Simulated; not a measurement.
# The substitutional impurity Zn_Si in SiO2 (P3_121) at charge 0, part 2 of 2

Wanted: the geometry of Zn_Si at charge 0 in SiO2 (P3_121), and the states that it brings. We take a cell of 72 host atoms with 1 Si taken out and 1 Zn put in.

Plane-wave PAW DFT, r2SCAN; relaxation and single points of a defect supercell.

So far: The structure; Relaxing the atoms, r2SCAN.

## Step 3: Levels and charges at this geometry

Level of this step: plane-wave PAW DFT, r2SCAN; single point of a neutral defect supercell on the structure relaxed with r2SCAN; PAW set soft_1.

The relaxed structure is kept and the sampling changed to a 2×2×2 shifted mesh. This run also reports how far each state near the gap is spread, and the spin density at the nuclei.

The sampling is now a 2×2×2 shifted mesh.

Contents of q0_M2.point/input.yaml:

```yaml
crystal:
  checkpoint: "../q0_M2.relax.run"
  host: checkpoint
basis:
  ecutwfc: 500
  xc_grid: 2
hamiltonian:
  xc: r2scan
  pseudopotentials: { kind: paw, paw: { folder: soft_1 } }
kpoints:
  mp_grid: { grid: [2, 2, 2], shift: [0.5, 0.5, 0.5] }
magnetization:
  spin_polarized: true
  initial_magnetization: 2
  spin_locking: { lock_magnetization: hard }
scf:
  occupations: { method: fermi_dirac, width: 0.01 }
  max_iter: 100
output:
  forces: true
  eigenvalues: true
  charged_corrections:
    epsilon: [2.49, 2.49, 2.52]
    static_epsilon: [4.64, 4.64, 4.86]
    defect_position: [0.265514, 0.265514, 0.5]
  eigenstates: { localisation: true }
  populations: true
  efg: {}
  band_densities: [{ bands: [v1, v1] }, { bands: [c1, c1] }]
  write_density: true
  write_potential: true
  volumetric_format: npy
checkpoint:
  read: "../q0_M2.relax.run"
  write: "../q0_M2.point.run"
  compress: false
  write_wavefunctions: false
  write_every: 100000
```

On the command line:

```bash
dft run input.yaml --threads 4 --pin off --max-ram 15073MiB --backend cpu --events-out ev --progress --plain --runs-dir out
```

Numbers of over 12 decimals in the logs are rounded to 6 here.

The program printed:

```text
[...]
crystal.checkpoint: the structure is that of <dir>, a `relax` run, at its step 9: its result, under r2scan at a charge of 0 e; 72 atoms read, 0 with a starting moment; crystal.structure_sha256 for this input is
[...]
Crystal: 72 atoms, lattice volume = 908.797 Å³
Basis set: ecut = 500 eV, 23025 PW (Γ), exchange–correlation on 144×144×160 points (8 copies of the dense FFT grid, shifted against one another)
Bands: 269, of which v1, the nominal top of the filled ones, is band 196 counted from 1 (195 counted from 0)
Symmetry: 1 space group operations
[...]
k-points: 4 of 8 (time reversal used)
[...]
Stability of the state it starts from, as read at its close in the collinear treatment: not read, because the mixer in use, unlike msr1, does not test its closes by its own steps (another_mixer); its run was given moments
Starting moments: Σ|m| = 2 μB on 72 of 72 sites; this step starts from the density that it was given
[...]
SCF iter   8: F=-45399.237276 eV  HF=-45399.237276 eV  |F-HF|=1.26e-8  |Δ(HF+E_count)|=   3.64e-8  Δρ=1.74e-6 (↑1.43e-6 ↓1.74e-6)  dr2=4.61e-8  dr2_τ=6.62e-10  dr2_m=1.54e-9  M=2.000 μB ∫|m|=2.236 μB  ethr=2.55e-11  ⟨swp⟩=11.8  Hψ=13979  notcnv=0
SCF 1 converged in 8 iterations: F = -45399.237276 eV  dr2 = 4.61e-8
[...]
this state was not tested for a lower state beside it, because the mixer in use, unlike msr1, does not test its closes by its own steps (another_mixer; see scf.mixing.algorithm and scf.lower_state_search)
SCF converged after 8 iterations
Magnetization: 2.0000 μB (197.0000 up, 195.0000 down)
Absolute magnetization: 2.2416 μB (∫|ρ↑−ρ↓|, with the PAW one-centre terms)
[...]
Per-site moments (μB) at R_I (Å): [(-8.599062771543572e-5, 0.666009), (-0.0018122, 0.665336), (-8.316838357752645e-5, 0.664478), [... 69 left out ...]
Free energy (F): -45399.237276 eV
[...]
Internal energy: -45399.237276 eV  (E = F + TS)
E sigma→0 (E₀):  -45399.237276 eV
Fermi energy:    2.566587 (↑ 5.527495, ↓ 2.566587) eV
[...]
--- Forces (eV/Å), atoms counted from 1 ---
  atom   1  Si     0.00233688     0.00174850    -0.00260729
  atom   2  Si    -0.01954420    -0.00086154     0.01138303
  [... 1 atom left out ...]
  atom   4  O      0.01532746    -0.00374728     0.00196239
  [... 4 atoms left out ...]
  atom   9  O     -0.00286299    -0.02187126     0.00409402
  atom  10  Zn    -0.00051400     0.00417096     0.00648554
  [... 1 atom left out ...]
  atom  12  Si     0.01415681    -0.01235950    -0.00719012
  [... 1 atom left out ...]
  atom  14  O     -0.00985356    -0.01046460    -0.00733128
  [... 1 atom left out ...]
  atom  16  O     -0.00536734     0.00882084    -0.01315755
  [... 13 atoms left out ...]
  atom  30  Si     0.01728099    -0.01352909    -0.00322401
  [... 1 atom left out ...]
  atom  32  O     -0.00828442     0.00714853     0.00487521
  [... 5 atoms left out ...]
  atom  38  Si    -0.01389450     0.02223695     0.00389429
  [... 34 atoms left out ...]
  max |Σ_I F_I| component: 2.20e-3 eV/Å
--- PAW observables at the nuclei: V_zz in 10²¹ V/m², potentials from the cell's mean, atoms counted from 1 ---
  [... 2 lines on atoms farther from the defect left out ...]
  atom   2  Si V_zz =    -0.964296   η = 0.4720   by run symmetry: allowed
            electrostatic potential = -1354.337069 V   contact ρ = 12845.747630 e/Å³   contact ρ_s (e/Å³): all electrons -0.178412, valence -0.172788
  [... 2 lines on atoms farther from the defect left out ...]
  atom   4  O  V_zz =   +11.836097   η = 0.6877   by run symmetry: allowed
[...]
atom   9  O  V_zz =    -8.380959   η = 0.9396   by run symmetry: allowed
[...]
atom  10  Zn V_zz =    +3.478813   η = 0.9817   by run symmetry: allowed
[...]
atom  12  Si V_zz =    -1.007525   η = 0.4225   by run symmetry: allowed
[...]
atom  14  O  V_zz =    -8.497549   η = 0.9557   by run symmetry: allowed
[...]
atom  16  O  V_zz =   +11.594832   η = 0.6840   by run symmetry: allowed
[...]
atom  30  Si V_zz =    +1.233814   η = 0.7624   by run symmetry: allowed
[...]
atom  32  O  V_zz =    +8.726050   η = 0.1595   by run symmetry: allowed
[...]
atom  38  Si V_zz =    +1.198358   η = 0.7940   by run symmetry: allowed
[...]
--- Band table (eV; the first three rows and the last of 8) ---
[...]
[... further k-points left out ...]
--- Löwdin populations: 72 sites ---
  site symbol       q [e]    m [muB]
     0     Si      2.1971    -0.0008
     1     Si      2.2212    -0.0167
  [... 1 atom left out ...]
     3      O      6.7537     0.4751
  [... 4 atoms left out ...]
     8      O      6.8265     0.3554
     9     Zn     10.2769     0.1309
  [... 1 atom left out ...]
    11     Si      2.2219    -0.0165
  [... 1 atom left out ...]
    13      O      6.8258     0.3563
  [... 1 atom left out ...]
    15      O      6.7575     0.4677
  [... 13 atoms left out ...]
    29     Si      2.2193    -0.0114
  [... 1 atom left out ...]
    31      O      6.7838     0.0139
  [... 5 atoms left out ...]
    37     Si      2.2193    -0.0115
  [... 34 atoms left out ...]
  spilling = 0.013269 (of n_electrons = 392.000000)
--- Band densities, each state counted as filled ---
  window                                       electrons  max residual (eV)  cut levels
  bands: [v1, v1]                    1.000000 + 1.000000             3.2e-4           0
  bands: [c1, c1]                    1.000000 + 1.000000             4.1e-4           0
```

Run time: 3.5 min. Hardware: 4 threads of Intel Xeon Platinum 8259CL at 2.50GHz (Skylake/Cascade Lake), shared host; peak memory 6.4 GiB.

Under r2SCAN at a 2×2×2 shifted mesh the largest force component on this structure is 0.03 eV/Å.

From eigenstates.tsv, first k-point; energies on the run's zero. The participation number counts the atoms that a state is spread over, of 72; bands count from 0.

| spin | band | energy (eV) | occupation | participation | largest share on | share |
| --- | --- | --- | --- | --- | --- | --- |
| down | 189 | 1.936 | 1.00 | 32.9 | O14 | 0.07 |
| down | 190 | 1.961 | 1.00 | 33.7 | O4 | 0.09 |
| down | 191 | 2.037 | 1.00 | 13.9 | O9 | 0.19 |
| down | 192 | 2.057 | 1.00 | 15.9 | O14 | 0.14 |
| down | 193 | 2.221 | 1.00 | 10.5 | O14 | 0.18 |
| down | 194 | 2.358 | 1.00 | 7.4 | O9 | 0.24 |
| down | 195 | 2.770 | 0.00 | 5.1 | O4 | 0.30 |
| down | 196 | 2.873 | 0.00 | 6.2 | O14 | 0.25 |
| down | 197 | 9.451 | 0.00 | 67.2 | Zn10 | 0.02 |
| down | 198 | 10.153 | 0.00 | 52.5 | Zn10 | 0.04 |
| down | 199 | 10.210 | 0.00 | 56.9 | O52 | 0.03 |
| up | 191 | 1.878 | 1.00 | 40.7 | O24 | 0.05 |
| up | 192 | 1.904 | 1.00 | 42.5 | O14 | 0.04 |
| up | 193 | 1.923 | 1.00 | 38.1 | O9 | 0.07 |
| up | 194 | 1.940 | 1.00 | 37.9 | O58 | 0.05 |
| up | 195 | 2.022 | 1.00 | 19.0 | O14 | 0.12 |
| up | 196 | 2.058 | 1.00 | 9.9 | O9 | 0.21 |
| up | 197 | 9.414 | 0.00 | 65.3 | Zn10 | 0.03 |
| up | 198 | 10.095 | 0.00 | 47.4 | Zn10 | 0.06 |
| up | 199 | 10.195 | 0.00 | 56.8 | O40 | 0.03 |
| up | 200 | 10.327 | 0.00 | 62.2 | O5 | 0.03 |
| up | 201 | 10.821 | 0.00 | 54.7 | Zn10 | 0.04 |

Under r2SCAN at the first k-point of a 2×2×2 shifted mesh, the highest filled state is spin down, spread over 7 of 72 atoms, and the lowest empty one, 0.41 eV above it, is spin down, spread over 5 of 72 atoms.

Valence electrons by atom (Löwdin), nearest atoms first, with the excess over far atoms of the same element, which can also hold differences between inequivalent host sites (the log counts sites from 0):

| atom | distance from the centre (Å) | electrons | excess |
| --- | --- | --- | --- |
| Zn10 | 0.22 | 10.277 | - |
| O4 | 1.75 | 6.754 | -0.037 |
| O16 | 1.75 | 6.758 | -0.033 |
| O14 | 1.94 | 6.826 | 0.035 |
| O9 | 1.94 | 6.827 | 0.036 |
| Si12 | 3.06 | 2.222 | 0.023 |
| Si2 | 3.06 | 2.221 | 0.022 |
| Si30 | 3.23 | 2.219 | 0.020 |

The largest moments in the atoms' spheres: O4 0.34, O16 0.34, O14 0.25, O9 0.25, Zn10 0.21, O42 0.02 μB.

Contact couplings A = (2/3) μ0 ge μB gN μN ρs / (2S h), for each element's most abundant magnetic isotope:

| atom | isotope | distance from the centre (Å) | contact spin density (e/Å³) | A (MHz) |
| --- | --- | --- | --- | --- |
| Zn10 | 67Zn | 0.22 | -2.25 | -46.8 |
| O4 | 17O | 1.75 | 0.410 | -18.4 |
| O16 | 17O | 1.75 | 0.403 | -18.1 |
| O14 | 17O | 1.94 | 0.326 | -14.7 |
| O9 | 17O | 1.94 | 0.325 | -14.6 |
| Si2 | 29Si | 3.06 | -0.178 | 11.7 |
| Si12 | 29Si | 3.06 | -0.176 | 11.6 |
| Si30 | 29Si | 3.23 | -0.135 | 8.9 |
| Si38 | 29Si | 3.23 | -0.135 | 8.9 |
| O44 | 17O | 4.23 | 0.0423 | -1.9 |

Spin density in the ac plane at fractional y = 0.266, through the centre, with atoms of Si and O and Zn within 0.45 Å of it.

Ten even steps from '0' (-0.01 e/Å³) to '9' (0.47 e/Å³), each cell a mean:
```
0000000000000000000000000000
0000000000000000000000000000
0000000000000000000000000000
0000000000000000000000000000
0000000000000000000000000000
0000000000000000000000000000
0000000000000000000000000000
0000000000000000000000000000
0000000000000000000000000000
0000000000000000000000000000
0000000010000000000000000000
0000001791001000000000000000
0000000451039400000000000000
0000110000037200000000000000
0000220000000000000000000000
0000000000000000000000000000
0000000000000000000000000000
0000000000000000000000000000
0000000000000000000000000000
0000000000000000000000000000
0000000000000000000000000000
0000000000000000000000000000
0000000000000000000000000000
0000000000000000000000000000
```
Columns run along a (9.8 Å), rows up along c (10.8 Å). Atoms in or near the plane, at fractional coordinates: Si at (0.27, 0.00), Si at (0.00, 0.33), O at (0.47, 0.45), Zn at (0.29, 0.50), Si at (0.00, 0.83), O at (0.43, 0.94), Si at (0.77, 0.00), Si at (0.52, 0.33), O at (0.94, 0.45), Si at (0.77, 0.50), Si at (0.50, 0.83), O at (0.93, 0.94).

Valence density in the ac plane at fractional y = 0.266, through the centre, with atoms of Si and O and Zn within 0.45 Å of it. It is the smooth field of the valence electrons, not physical close to the nuclei.

Ten steps, logarithmic in the rise over the least value, from '0' (0 e/Å³) to '9' (16 e/Å³), each cell a mean:
```
2112332113566421112321235665
3224554223577531234542235775
2235664212355422345542124554
1134443100122211234421001222
2222211000011122222110000111
3321000000001233210000000012
3321000000001233210000000012
1110000100000122100000000001
0000001111000000000001100000
0000011221000000000112210000
0000013553111100000122211110
1000026996334421001111123443
3100125885357752111221135676
3212333332357753123443235776
3223554211134542234543113454
1123443100012221234432101222
2222221000001122222211000011
3321000000001233311000000012
3321000000001233310000000012
2210000000000122210000000001
0000001111000000000011100000
0000011221000000000112210000
0000011221110000000122111110
1000111112333200001111123332
```
Columns run along a (9.8 Å), rows up along c (10.8 Å). Atoms in or near the plane, at fractional coordinates: Si at (0.27, 0.00), Si at (0.00, 0.33), O at (0.47, 0.45), Zn at (0.29, 0.50), Si at (0.00, 0.83), O at (0.43, 0.94), Si at (0.77, 0.00), Si at (0.52, 0.33), O at (0.94, 0.45), Si at (0.77, 0.50), Si at (0.50, 0.83), O at (0.93, 0.94).

Electrostatic potential energy in the ac plane at fractional y = 0.266, through the centre, with atoms of Si and O and Zn within 0.45 Å of it. With pseudopotentials it is smooth inside the atoms' cores, unlike the true potential.

Ten even steps from '_' (-33 eV) to '@' (10 eV), each cell a mean:
```
@@@@@@@@%%==..::..::--....**@@@@@@@@%%==..::..::::__..++
####%%##==--==--==**::____--####%%##++====----**::____--
..::++==....**%%%%%%##==--::..::++++::--##%%%%%%##==--::
::....**++**@@@@@@@@@@%%==__::__::****##@@@@@@@@@@%%==__
..__::##%%@@@@@@@@@@@@%%++....__--##@@@@@@@@@@@@@@%%++..
--==**%%@@@@@@@@@@@@@@%%##++====##%%@@@@@@@@@@@@@@%%##++
%%%%%%@@@@@@@@@@@@@@@@@@@@%%####%%@@@@@@@@@@@@@@@@@@@@%%
@@@@@@@@@@@@@@@@@@@@@@@@@@@@@@@@@@@@@@@@@@@@@@@@@@@@@@@@
@@@@@@@@@@@@@@@@@@@@@@@@@@@@@@@@@@@@@@@@@@@@@@@@@@@@@@@@
@@@@@@@@@@@@%%####%%@@@@@@@@@@@@@@@@@@@@%%####%%%%@@@@@@
@@@@@@@@@@##--....--##@@@@@@@@@@@@@@%%##==....--##%%@@@@
@@@@@@@@%%++________++%%**##@@@@@@@@%%++__----__++**##%%
%%@@@@@@%%**..____..**--____++@@@@@@%%++..::::..--____--
**%%%%%%%%##**====**%%--____--##%%%%%%**++----++==____..
::::++##====##%%@@@@@@%%++--::::==##++--++%%%%%%%%**----
..__::**++**%%@@@@@@@@%%##::....__++****##@@@@@@@@%%++__
..__::##%%@@@@@@@@@@@@%%##--____..++%%@@@@@@@@@@@@%%++..
--==**%%@@@@@@@@@@@@@@@@%%##====**%%@@@@@@@@@@@@@@%%##++
##%%%%@@@@@@@@@@@@@@@@@@@@%%%%##%%@@@@@@@@@@@@@@@@@@@@%%
@@@@@@@@@@@@@@@@@@@@@@@@@@@@@@@@@@@@@@@@@@@@@@@@@@@@@@@@
@@@@@@@@@@@@@@@@@@@@@@@@@@@@@@@@@@@@@@@@@@@@@@@@@@@@@@@@
@@@@@@@@@@%%######%%@@@@@@@@@@@@@@@@@@%%######%%@@@@@@@@
@@@@@@@@%%**::....==##@@@@@@@@@@@@@@%%**::....==##@@@@@@
@@@@@@@@%%--..==--..**##%%@@@@@@@@@@%%--..==--..**##%%@@
```
Columns run along a (9.8 Å; values clipped at the 3rd and 97th percentile), rows up along c (10.8 Å). Atoms in or near the plane, at fractional coordinates: Si at (0.27, 0.00), Si at (0.00, 0.33), O at (0.47, 0.45), Zn at (0.29, 0.50), Si at (0.00, 0.83), O at (0.43, 0.94), Si at (0.77, 0.00), Si at (0.52, 0.33), O at (0.94, 0.45), Si at (0.77, 0.50), Si at (0.50, 0.83), O at (0.93, 0.94).

From the caveats of place-levels on the r2SCAN run of this state at a 2×2×2 shifted mesh, each cut to its opening words:

- charge 0 (2 μB): its displacements don't fall off away from the defect: farther atoms stand 0.046 Å off the host's places
- charge 0 (2 μB): flagged: stability check not made

## Step 4: Outcome

```
charge                                                                 : 0
total moment                                                           : 2.00 μB, locked in the input
energy gained in the first finished relaxation of this state as set up : 6.52 eV, from the randomly displaced start
largest displacement from the ideal sites                              : 0.40 Å
neighbours of Zn10                                                     : O 1.82, O 1.82, O 1.88, O 1.88, Si 3.17, Si 3.17, Si 3.17, Si 3.18 Å
move of Zn10 off its site                                              : 0.22 Å
highest filled state at the first k-point                              : spin down, spread over 7 of 72 atoms
lowest empty state at the first k-point                                : 0.41 eV above it, spin down, spread over 5 of 72 atoms
largest moment in an atom's sphere                                     : 0.34 μB on O4; 1 other comes within a tenth of that
largest contact hyperfine coupling                                     : -47 MHz (67Zn, Zn10)
```

In words: At charge 0 the cell relaxes by 6.52 eV from its start (a figure that depends in part on that start) in its first finished relaxation; after the last one (r2SCAN) atoms stand up to 0.40 Å from the ideal sites; at the first k-point the highest filled state is spread over 7 of 72 atoms and the lowest empty one lies 0.41 eV above it. place-levels (r2SCAN) holds charge 0 at 2 μB (lowest) and 0 μB (0.34 eV over the lowest), and puts (+1/0) at 0.09 eV and (0/−1) at 1.20 eV above the valence top, with a gap of 6.60 eV. The energy fell by 6.515 eV from the randomly displaced start; against the sites as typed, O14 ends farthest off, by 0.40 Å. What this leaves open: r2SCAN makes the gap too small and tends to spread out bound carriers.

[Logs are printed without paths, hosts, clocks, repeated set-up lines and the standing remarks that a program may print on its own settings, such as how far it seeks lower states.]

[Hosts, paths, dates, database ids (printed as entryN), source tags and the programs' standing remarks are cut or masked in the printed files.]

[A defect's name tells the site on which it was built; relaxed atoms can leave that site.]

[For some hosts the program warned that the k-mesh of the response run may be too coarse for force constants and the static dielectric constant; such warnings are not shown here.]
